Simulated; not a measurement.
## TaC (Fm-3m): phonon-mediated transition temperature

Wanted: λ, ω_log and Tc of TaC (Fm-3m). The cell shown first is a relaxed one, from steps not shown here.

Main program and level: unnamed code; DFT PBE, scalar-relativistic, plane waves, PseudoDojo norm-conserving pseudopotentials, in the first sound run; inputs show where later runs differ.

Experimental background.

“Superconductivity in centrosymmetric topological superconductor candidate TaC” (2021, arxiv:2102.02003) reports for TaC, by magnetic susceptibility (single crystal grown from Co flux, possibly slightly carbon deficient): superconducting transition temperature (Tc from magnetic susceptibility onset construction at 20 Oe) 10.3 K.

Most raw output is cut from this account.

## Step 1: The cell after earlier relaxation steps

It takes space group Fm-3m (No. 225, cubic). The conventional cell has a = 4.475 Å, b = 4.475 Å, c = 4.475 Å, α = 90.00°, β = 90.00°, γ = 90.00°. Nearest to Ta lie 6 C at 2.24 Å. Nearest to C lie 6 Ta at 2.24 Å. Farther neighbours are not listed.

## Step 2: Coupling and resistivity: PseudoDojo files

The run that gives the couplings also evaluates McMillan's and Allen and Dynes's formulas and, where asked, the Eliashberg equations, over a range of μ*.

Input file input.yaml:

```yaml
crystal:
  lattice:
    - [0.0, 2.2376436779, 2.2376436779]
    - [2.2376436779, 0.0, 2.2376436779]
    - [2.2376436779, 2.2376436779, 0.0]
  atoms:
    - { symbol: Ta, position: [0.0, 0.0, 0.0] }
    - { symbol: C, position: [0.5, 0.5, 0.5] }
kpoints:
  mp_grid: { grid: [12, 12, 12] }
hamiltonian:
  xc: pbe
  pseudopotentials: { kind: nc, accuracy: standard }
scf:
  occupations: { method: methfessel_paxton, width: 0.2 }
output:
  eigenvalues: true
phonons:
  method: dfpt
  qmesh: [4, 4, 4]
  temperatures: { t_max: 1000, t_step: 50 }
  qpath:
    path:
      - [[0.0, 0.0, 0.0], [0.5, 0.0, 0.5], [0.625, 0.25, 0.625]]
      - [[0.375, 0.375, 0.75], [0.0, 0.0, 0.0], [0.5, 0.5, 0.5], [0.5, 0.25, 0.75], [0.5, 0.0, 0.5]]
    npoints: 6
  electrical_resistivity:
    mesh: [16, 16, 16]
    temperatures: [20.0, 50.0, 80.0, 100.0, 150.0, 200.0, 273.0, 300.0, 400.0, 500.0, 600.0, 800.0]
  superconductivity: { mesh: [16, 16, 16], eliashberg_equations: false }
```

Launch:

```console
$ dft run input.yaml --threads 16 --pin off --max-ram 92160MiB --backend cuda --events-out ev --progress --plain --runs-dir out --max-vram 78GiB
```

Wall time 24 s (1 × NVIDIA GB200 with 16 threads of Arm Neoverse V2, shared host); peak memory 4.1 GiB; 2.9 min of CPU time.

Numbers from this step:

* volume per atom: 11.20 Å³/atom
* metallic on mesh: yes
* gap on the k-mesh: 0 eV
* zero-point energy: 0.1347 eV/cell
* share of imaginary modes in the plain interpolation between solved wavevectors: 0
* highest frequency, solved or plainly interpolated: 648.3 cm⁻¹
* Debye temperature (second moment): 801 K
* resistivity at 300 K: 16.29 μΩ cm
* coupling constant λ: 0.7942
* density of states at the Fermi level: 0.3143 states/eV a spin and cell
* log mean phonon energy ħω_log: 21.42 meV
* transport coupling constant λ_tr: 1.048, 1.048, 1.048 (xx, yy, zz)
* Drude plasma energy: 8.169, 8.169, 8.169 eV (xx, yy, zz)
* resistivity times mean free path: 7.085, 7.085, 7.085 × 10⁻¹⁶ Ω m² (xx, yy, zz)
* second-moment phonon energy ħω₂: 37.72 meV
* coupling λ by branch: 0.282, 0.176, 0.16, 0.0552, 0.0543, 0.0665 (branches by rank of frequency)

Transition temperatures:

```csv
μ*,McMillan Tc (K),Allen–Dynes Tc (K)
0.08,13,13.8
0.1,11.5,12.1
0.12,9.97,10.5
0.13,9.25,9.68
0.14,8.54,8.92
0.16,7.2,7.49
0.2,4.8,4.97
```

## Step 3: Resistivity: finite displacements

Finite displacements in a supercell are the other road to force constants and couplings; here with the base functional.

This step: DFT PBE, scalar-relativistic, plane waves, PAW; PAW set soft_1.

Changes to input.yaml since step 2:

```diff
@@ -2,5 +2,5 @@
   lattice:
-    - [0.0, 2.2376436779, 2.2376436779]
-    - [2.2376436779, 0.0, 2.2376436779]
-    - [2.2376436779, 2.2376436779, 0.0]
+    - [0.0, 2.2378791417, 2.2378791417]
+    - [2.2378791417, 0.0, 2.2378791417]
+    - [2.2378791417, 2.2378791417, 0.0]
   atoms:
@@ -12,3 +12,3 @@
   xc: pbe
-  pseudopotentials: { kind: nc, accuracy: standard }
+  pseudopotentials: { kind: paw, paw: { folder: soft_1 } }
 scf:
@@ -18,4 +18,4 @@
 phonons:
-  method: dfpt
-  qmesh: [4, 4, 4]
+  method: fd
+  supercell: [4, 4, 4]
   temperatures: { t_max: 1000, t_step: 50 }
```

It took 27 s on 1 × NVIDIA GB200 with 16 threads; peak memory 3.9 GiB.

This step gave:

```
volume per atom                                   : 11.21 Å³/atom
zero-point energy                                 : 0.1349 eV/cell
highest frequency, solved or plainly interpolated : 649 cm⁻¹
Debye temperature (second moment)                 : 802 K
resistivity at 300 K                              : 16.2 μΩ cm
coupling constant λ                               : 0.791
density of states at the Fermi level              : 0.3142 states/eV a spin and cell
log mean phonon energy ħω_log                     : 21.5 meV
transport coupling constant λ_tr                  : 1.043, 1.043, 1.043 (xx, yy, zz)
Drude plasma energy                               : 8.168, 8.168, 8.168 eV (xx, yy, zz)
resistivity times mean free path                  : 7.088, 7.088, 7.088 × 10⁻¹⁶ Ω m² (xx, yy, zz)
second-moment phonon energy ħω₂                   : 37.81 meV
coupling λ by branch                              : 0.28, 0.176, 0.16, 0.0552, 0.0542, 0.0662 (branches by rank of frequency)
```

Transition temperatures:

```csv
μ*,McMillan Tc (K),Allen–Dynes Tc (K)
0.08,13,13.8
0.1,11.4,12
0.12,9.92,10.4
0.13,9.19,9.62
0.14,8.49,8.87
0.16,7.14,7.43
0.2,4.75,4.92
```

## Step 4: Electron–phonon run: spin–orbit coupling

Spin–orbit coupling splits bands near the Fermi level of heavy elements; the run uses the base functional.

This step: DFT PBE, spin-orbit coupling, plane waves, PAW; PAW set soft_1.

Changes to input.yaml since step 3:

```diff
@@ -12,3 +12,3 @@
   xc: pbe
-  pseudopotentials: { kind: paw, paw: { folder: soft_1 } }
+  pseudopotentials: { kind: paw_fr, paw: { folder: soft_1 } }
 scf:
@@ -17,5 +17,8 @@
   eigenvalues: true
+magnetization:
+  noncollinear: true
+  spin_orbit: true
 phonons:
-  method: fd
-  supercell: [4, 4, 4]
+  method: dfpt
+  qmesh: [4, 4, 4]
   temperatures: { t_max: 1000, t_step: 50 }
```

The job ended after 50 s (1 × NVIDIA GB200 with 16 threads; peak memory 11 GiB; 6.2 min of CPU time).

Numbers from this step:

- zero-point energy: 0.1343 eV/cell
- highest frequency, solved or plainly interpolated: 645.8 cm⁻¹
- Debye temperature (second moment): 799 K
- resistivity at 300 K: 17.16 μΩ cm
- coupling constant λ: 0.8082
- density of states at the Fermi level: 0.3138 states/eV a spin and cell
- log mean phonon energy ħω_log: 21.23 meV
- transport coupling constant λ_tr: 1.071, 1.071, 1.071 (xx, yy, zz)
- Drude plasma energy: 8.061, 8.061, 8.061 eV (xx, yy, zz)
- resistivity times mean free path: 7.203, 7.203, 7.203 × 10⁻¹⁶ Ω m² (xx, yy, zz)
- second-moment phonon energy ħω₂: 37.50 meV
- coupling λ by branch: 0.289, 0.179, 0.163, 0.055, 0.0548, 0.0679 (branches by rank of frequency)

Transition temperatures:

```csv
μ*,McMillan Tc (K),Allen–Dynes Tc (K)
0.08,13.4,14.2
0.1,11.8,12.4
0.12,10.3,10.8
0.13,9.56,10
0.14,8.85,9.25
0.16,7.49,7.81
0.2,5.07,5.25
```

The Eliashberg function α²F has structure finer than the step of the table below, so its rows give means over 2.5 meV, whole bins alone (the curve runs from 0.322 to 82.1 meV). Peaks (meV: height): α²F 12.56: 0.625, 19.00: 0.728, 74.39: 1.10, 76.32: 0.654; α²F tr 13.20: 0.952, 19.00: 0.907, 74.39: 1.31, 76.32: 0.746.

The Eliashberg function α²F by phonon energy; means over each step:

```csv
phonon energy (meV),α²F,α²F tr
2.5,5.9e-5,4.2e-6
5.0,6.6e-4,1.6e-4
7.5,0.00220,8.4e-4
10.0,0.0522,0.0737
12.5,0.518,0.776
15.0,0.481,0.699
17.5,0.432,0.569
20.0,0.444,0.531
22.5,0.00697,0.00665
25.0,0,0
27.5,0,0
30.0,0,0
32.5,0,0
35.0,0,0
37.5,0,0
40.0,0,0
42.5,0,0
45.0,0,0
47.5,0,0
50.0,0,0
52.5,0,0
55.0,0,0
57.5,0,0
60.0,0,0
62.5,0,0
65.0,8.5e-5,1.4e-5
67.5,0.132,0.0989
70.0,0.336,0.305
72.5,0.560,0.548
75.0,0.775,0.915
77.5,0.528,0.638
80.0,0.282,0.365
```

The Eliashberg function α²F has structure finer than the step of the table below, so its rows give means over 2.5 meV, whole bins alone (the curve runs from 0.322 to 82.1 meV). Peaks (meV: height): α²F 12.56: 0.625, 19.00: 0.728, 74.39: 1.10, 76.32: 0.654; Ta 12.56: 0.623, 19.00: 0.722; C 74.39: 1.10, 76.32: 0.652.

Eliashberg function α²F against phonon energy; means over each step:

```csv
phonon energy (meV),α²F,Ta,C
2.5,5.9e-5,5.9e-5,0
5.0,6.6e-4,6.5e-4,1.8e-5
7.5,0.00220,0.00208,1.2e-4
10.0,0.0522,0.0519,3.3e-4
12.5,0.518,0.516,0.00220
15.0,0.481,0.478,0.00267
17.5,0.432,0.429,0.00309
20.0,0.444,0.440,0.00332
22.5,0.00697,0.00694,3.2e-5
25.0,0,0,0
27.5,0,0,0
30.0,0,0,0
32.5,0,0,0
35.0,0,0,0
37.5,0,0,0
40.0,0,0,0
42.5,0,0,0
45.0,0,0,0
47.5,0,0,0
50.0,0,0,0
52.5,0,0,0
55.0,0,0,0
57.5,0,0,0
60.0,0,0,0
62.5,0,0,0
65.0,8.5e-5,4.7e-6,8.1e-5
67.5,0.132,0.00545,0.127
70.0,0.336,0.00752,0.329
72.5,0.560,0.00632,0.553
75.0,0.775,0.00400,0.771
77.5,0.528,0.00163,0.527
80.0,0.282,3.2e-4,0.282
```

## Step 5: Results

| Quantity | Value |
| --- | --- |
| meshes | q 4×4×4, k 12×12×12, scattering 16×16×16 |
| coupling constant λ | 0.808 |
| log mean phonon energy ħω_log | 21.2 meV |
| Allen–Dynes Tc at μ* = 0.1 | 12.4 K |
| Allen–Dynes Tc at μ* = 0.13 | 10 K |

In words: In the last run (PBE, spin–orbit coupling, q 4×4×4, k 12×12×12, scattering 16×16×16), with λ = 0.81 and ħω_log = 21.2 meV, Tc at μ* = 0.13 is 9.6 K by McMillan's formula and 10 K by Allen and Dynes's. Allen and Dynes's formula meets the measured 10.3 K at μ* near 0.13. Raising μ* from 0.10 to 0.16 lowers the Allen–Dynes value from 12 to 7.8 K. By the run's own test λ is not converged in the fine mesh: it moves by 4 % between the two finest. The run's transport test calls it not converged in the mesh; ρ(300 K) moves by 5 % in the component that moves most. λ of these runs moves by 2 to 4 % between their two finest meshes, and Tc by more, so small gaps between the runs or to the measured value rank nothing. Over the runs, λ takes the values 0.794, 0.791 and 0.808, in the order shown. μ* is a typed number, phonons are harmonic, and spin fluctuations are left out; at μ* = 0.13 McMillan's formula turns 1 % in λ into about 2.3 % in Tc.

Calculation against experiment:

| quantity | measured | Allen–Dynes, PBE, q 4×4×4, fine 16×16×16, PseudoDojo files | Allen–Dynes, PBE, q 4×4×4, fine 16×16×16, displacements | Allen–Dynes, PBE SOC, q 4×4×4, fine 16×16×16 |
| --- | --- | --- | --- | --- |
| superconducting transition temperature (μ* = 0.13) (kelvin) | 10.3 | 9.68 (-6.0 %) | 9.62 (-6.6 %) | 10.00 (-2.9 %) |

Measured values from arxiv:2102.02003 (2021).

**Verdict.** For the superconducting transition temperature, of the levels listed nearest comes Allen–Dynes, PBE SOC, q 4×4×4, fine 16×16×16 (-2.9 %, good agreement) and farthest Allen–Dynes, PBE, q 4×4×4, fine 16×16×16, displacements (-6.6 %, good agreement). Limits of convergence are named above.

[Logs are printed without paths, hosts, clocks, repeated set-up lines and the standing remarks that a program may print on its own settings, such as how far it seeks lower states.]

[Hosts, paths, dates, database ids (printed as entryN), source tags and the programs' standing remarks are cut or masked in the printed files.]
